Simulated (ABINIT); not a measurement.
# NbAgO3 (Pm-3m): G0W0 with and without spin-orbit coupling, part 2 of 2

Is the spin-orbit change of the gap of NbAgO3 (Pm-3m) the same in DFT and in GW?

ABINIT 10.8.3; PBEsol and many-body steps on it, plane waves. Known limits of the many-body steps: not at the basis limit; screening head approximate; d shell near the gap, gap tends to lie low; no spin-orbit coupling in some runs; coarse k mesh.

So far. Step 4 (Scalar-relativistic): The gap on the mesh goes from 1.33 eV to 2.42 eV, a correction of +1.09 eV. Step 5 (Empty states on the mesh, 2×2×2 mesh, 122 bands): On this mesh the gap is 1.296 eV.

**7. With spin-orbit coupling**

This step: G0W0 on PBEsol with spin-orbit coupling, plane waves, norm-conserving pseudopotentials.

File run.abi:

```
acell 3*1.0 Angstrom
rprim 
  4.023986000000 0.000000000000 0.000000000000
  0.000000000000 4.023986000000 0.000000000000
  0.000000000000 0.000000000000 4.023986000000
ntypat 3
znucl 41 47 8
natom 5
typat 1 2 3 3 3
xred 
  0.000000000000 0.000000000000 0.000000000000
  0.500000000000 0.500000000000 0.500000000000
  0.500000000000 0.000000000000 0.000000000000
  0.000000000000 0.500000000000 0.000000000000
  0.000000000000 0.000000000000 0.500000000000
pp_dirpath "pseudos"
pseudos "Nb.upf, Ag.upf, O.upf"
ecut 37
nspinor 2
ngkpt 2 2 2
nshiftk 1
shiftk 0 0 0
kptopt 1
chksymbreak 0
istwfk *1
occopt 1
irdwfk 1
optdriver 4
nband 112
gwcalctyp 0
ecutsigx 37
symsigma 0
nkptgw 3
kptgw 
  0.5000000000 0.5000000000 0.0000000000
  0.5000000000 0.0000000000 0.0000000000
  0.0000000000 0.0000000000 0.0000000000
bdgw 
  47 54
  47 54
  47 54
ecuteps 3.6
irdscr 1
ppmodel 1
indata_prefix "in"
outdata_prefix "out"
tmpdata_prefix "tmp"
```

Launch:

```console
OMP_NUM_THREADS=1 mpirun -n 4 abinit run.abi > log
```

Numbers of over 12 decimals in the logs are rounded to 6 here.

What it wrote:

```text
.Version 10.8.3 of ABINIT. v10.8.2 released Aug 2026.

 Symmetries : space group Pm -3 m (#221); Bravais cP (primitive cubic)
[... echo of the input left out ...]
== DATASET  1 ==================================================================
-   mpi_nproc: 4, omp_nthreads: 1 (-1 if OMP is not activated)

--- !DatasetInfo
iteration_state: {dtset: 1, }
dimensions: {natom: 5, nkpt: 4, mband: 112, nsppol: 1, nspinor: 2, nspden: 1, mpw: 4748, }
cutoff_energies: {ecut:  37.0, pawecutdg:  -1.0, }
electrons: {nelect:   5.00000000E+01, charge:   0.00000000E+00, occopt:   1.00000000E+00, tsmear:   1.00000000E-02, }

 SIGMA: Calculation of the GW corrections

 Based on a program developped by R.W. Godby, V. Olevano, G. Onida, and L. Reining.
 Incorporated in ABINIT by V. Olevano, G.-M. Rignanese, and M. Torrent.
.Using double precision arithmetic ; gwpc =  8

[... cell and pseudopotentials left out ...]
--------------------------------------------------------------------------------

 ==== K-mesh for the wavefunctions ====
 Number of points in the irreducible wedge :     4
[... list of points left out ...]
 Together with 48 symmetry operations and time-reversal symmetry
 yields     8 points in the full Brillouin Zone.

 ==== Q-mesh for screening function ====
 Number of points in the irreducible wedge :     4
[... list of points left out ...]
 Together with 48 symmetry operations and time-reversal symmetry
 yields     8 points in the full Brillouin Zone.

 vcoul_init : cutoff-mode = AUXILIARY_FUNCTION
 q-points for optical limit:   1
     1)      0.000010    0.000020    0.000030
 setmesh: FFT mesh size selected  =    45x   45x   45
          total number of points  =        91125

 Number of electrons calculated from density =   50.0000; Expected =   50.0000
[...]
number of plane-waves for wavefunctions          4729
 number of bands                                   112
 number of q-points in IBZ                           4
 number of frequencies                               2
 number of real frequencies                          1
 number of imag frequencies                          1

 matrix elements of self-energy operator (all in [eV])

 Perturbative Calculation

--- !SelfEnergy_ee
iteration_state: {dtset: 1, }
kpoint     : [   0.500,    0.500,    0.000, ]
spin       : 1
KS_gap     :    3.748
QP_gap     :    5.031
Delta_QP_KS:    1.284
data: !SigmaeeData |
     Band     E0 <VxcDFT>   SigX SigC(E0)      Z dSigC/dE  Sig(E)    E-E0       E
       47   5.577 -23.611 -29.355   5.669   0.788  -0.269 -23.670  -0.059   5.518
       48   5.577 -23.611 -29.355   5.669   0.788  -0.269 -23.670  -0.059   5.518
       49   6.102 -21.362 -26.233   5.533   0.767  -0.304 -20.855   0.508   6.610
[...]
--- !SelfEnergy_ee
iteration_state: {dtset: 1, }
kpoint     : [   0.500,    0.000,    0.000, ]
spin       : 1
KS_gap     :    1.405
QP_gap     :    2.862
Delta_QP_KS:    1.457
data: !SigmaeeData |
     Band     E0 <VxcDFT>   SigX SigC(E0)      Z dSigC/dE  Sig(E)    E-E0       E
[...]
--- !SelfEnergy_ee
iteration_state: {dtset: 1, }
kpoint     : [   0.000,    0.000,    0.000, ]
spin       : 1
KS_gap     :    2.473
QP_gap     :    3.479
Delta_QP_KS:    1.005
data: !SigmaeeData |
     Band     E0 <VxcDFT>   SigX SigC(E0)      Z dSigC/dE  Sig(E)    E-E0       E
[...]
53   7.503 -16.736 -10.951  -3.870   0.810  -0.235 -15.185   1.551   9.054
       54   7.503 -16.736 -10.952  -3.870   0.810  -0.235 -15.186   1.550   9.054

== END DATASET(S) ==============================================================
================================================================================

 -outvars: echo values of variables after computation  --------
           etotal      0.0000000000E+00
            nband         112
             nkpt           4
          spgroup         221
 [... the other variables as echoed above ...]

 Calculation completed.
```

Wall time 28 s (4 MPI ranks of Arm Neoverse V1, shared host); peak memory 1.4 GiB; 1.9 min of CPU time.

This step gave:

```
G0W0 gap on the points computed              : 2.392 eV
starting gap on the mesh                     : 1.296 eV
k of the valence top                         : 0.5, 0.5, 0
k of the conduction bottom                   : 0.5, 0, 0
Z at the valence top                         : 0.767
Z at the conduction bottom                   : 0.811
least direct G0W0 gap on the computed points : 2.862 eV
```

Against G0W0 in ABINIT (2×2×2 mesh, 56 bands, screening to 98 eV, Godby-Needs plasmon pole), the gap moves by −0.025 eV.

**8. The runs together**

Times are wall times on 4 MPI ranks of Arm Neoverse V1, shared host, good to a factor of about two. A run's time includes the screening step that it read.

```csv
run,mesh,bands,screening cutoff (eV),DFT gap (eV),gap on the mesh (eV),direct (eV),ε∞ used,time
scalar-relativistic,2×2×2,56,98,1.328,2.417,2.970,20.49,10 s
with spin-orbit coupling,2×2×2,112,98,1.296,2.392,2.862,21.04,46 s
```

**9. Summary of results**

| Item | Value |
| --- | --- |
| scalar-relativistic | 2.417 eV |
| with spin-orbit coupling | 2.392 eV |
| known limits | not at the basis limit; screening head approximate; d shell near the gap, gap tends to lie low; no spin-orbit coupling in some runs; coarse k mesh |

What this shows: With spin-orbit coupling: −0.025 eV against scalar-relativistic, −0.031 eV of it in the start. Bands and cutoff are finite, so the gap is not at the basis limit. The miss can reach some tenths of an eV and take either sign; the mesh is an error of its own. In the G0W0 runs levels were corrected at 3 k points alone, so a gap called «on the mesh» is the least over those, and an edge elsewhere would be missed. The 2×2×2 mesh is coarse for this cell, which bears on the long-range parts of exchange and screening. This is the ideal cubic cell; many perovskites, halides above all, are cubic only on average, and local tilts or off-centring can widen the gap. The long-wavelength limit of the screening leaves out the non-local commutator, which shifts ε∞. A d shell, filled or nearly so, lies near the gap. One-shot GW converges very slowly in bands there, not always from below, and on a semilocal start the gap tends to come out low; starts rich in exact exchange can overshoot instead.

[Paths, hosts, dates, memory and timing lines, banners, echoed tables and standing remarks are left out of the program output.]

[Logs are printed without paths, hosts, clocks, repeated set-up lines and the standing remarks that a program may print on its own settings, such as how far it seeks lower states.]

[Runs of the session that timed out or met a known fault of the program may be left out.]

[Hosts, paths, dates, database ids (printed as entryN), source tags and the programs' standing remarks are cut or masked in the printed files.]

[G0W0 gaps are taken among the corrected bands and points alone; a level outside them can change the order at an edge.]

[Where the unnamed code stands beside ABINIT at settings called matched, ABINIT's density can come from a denser mesh and the files from another edition; pairs whose starting gaps differed by over 0.03 eV were left out, so agreement reads better than it is.]
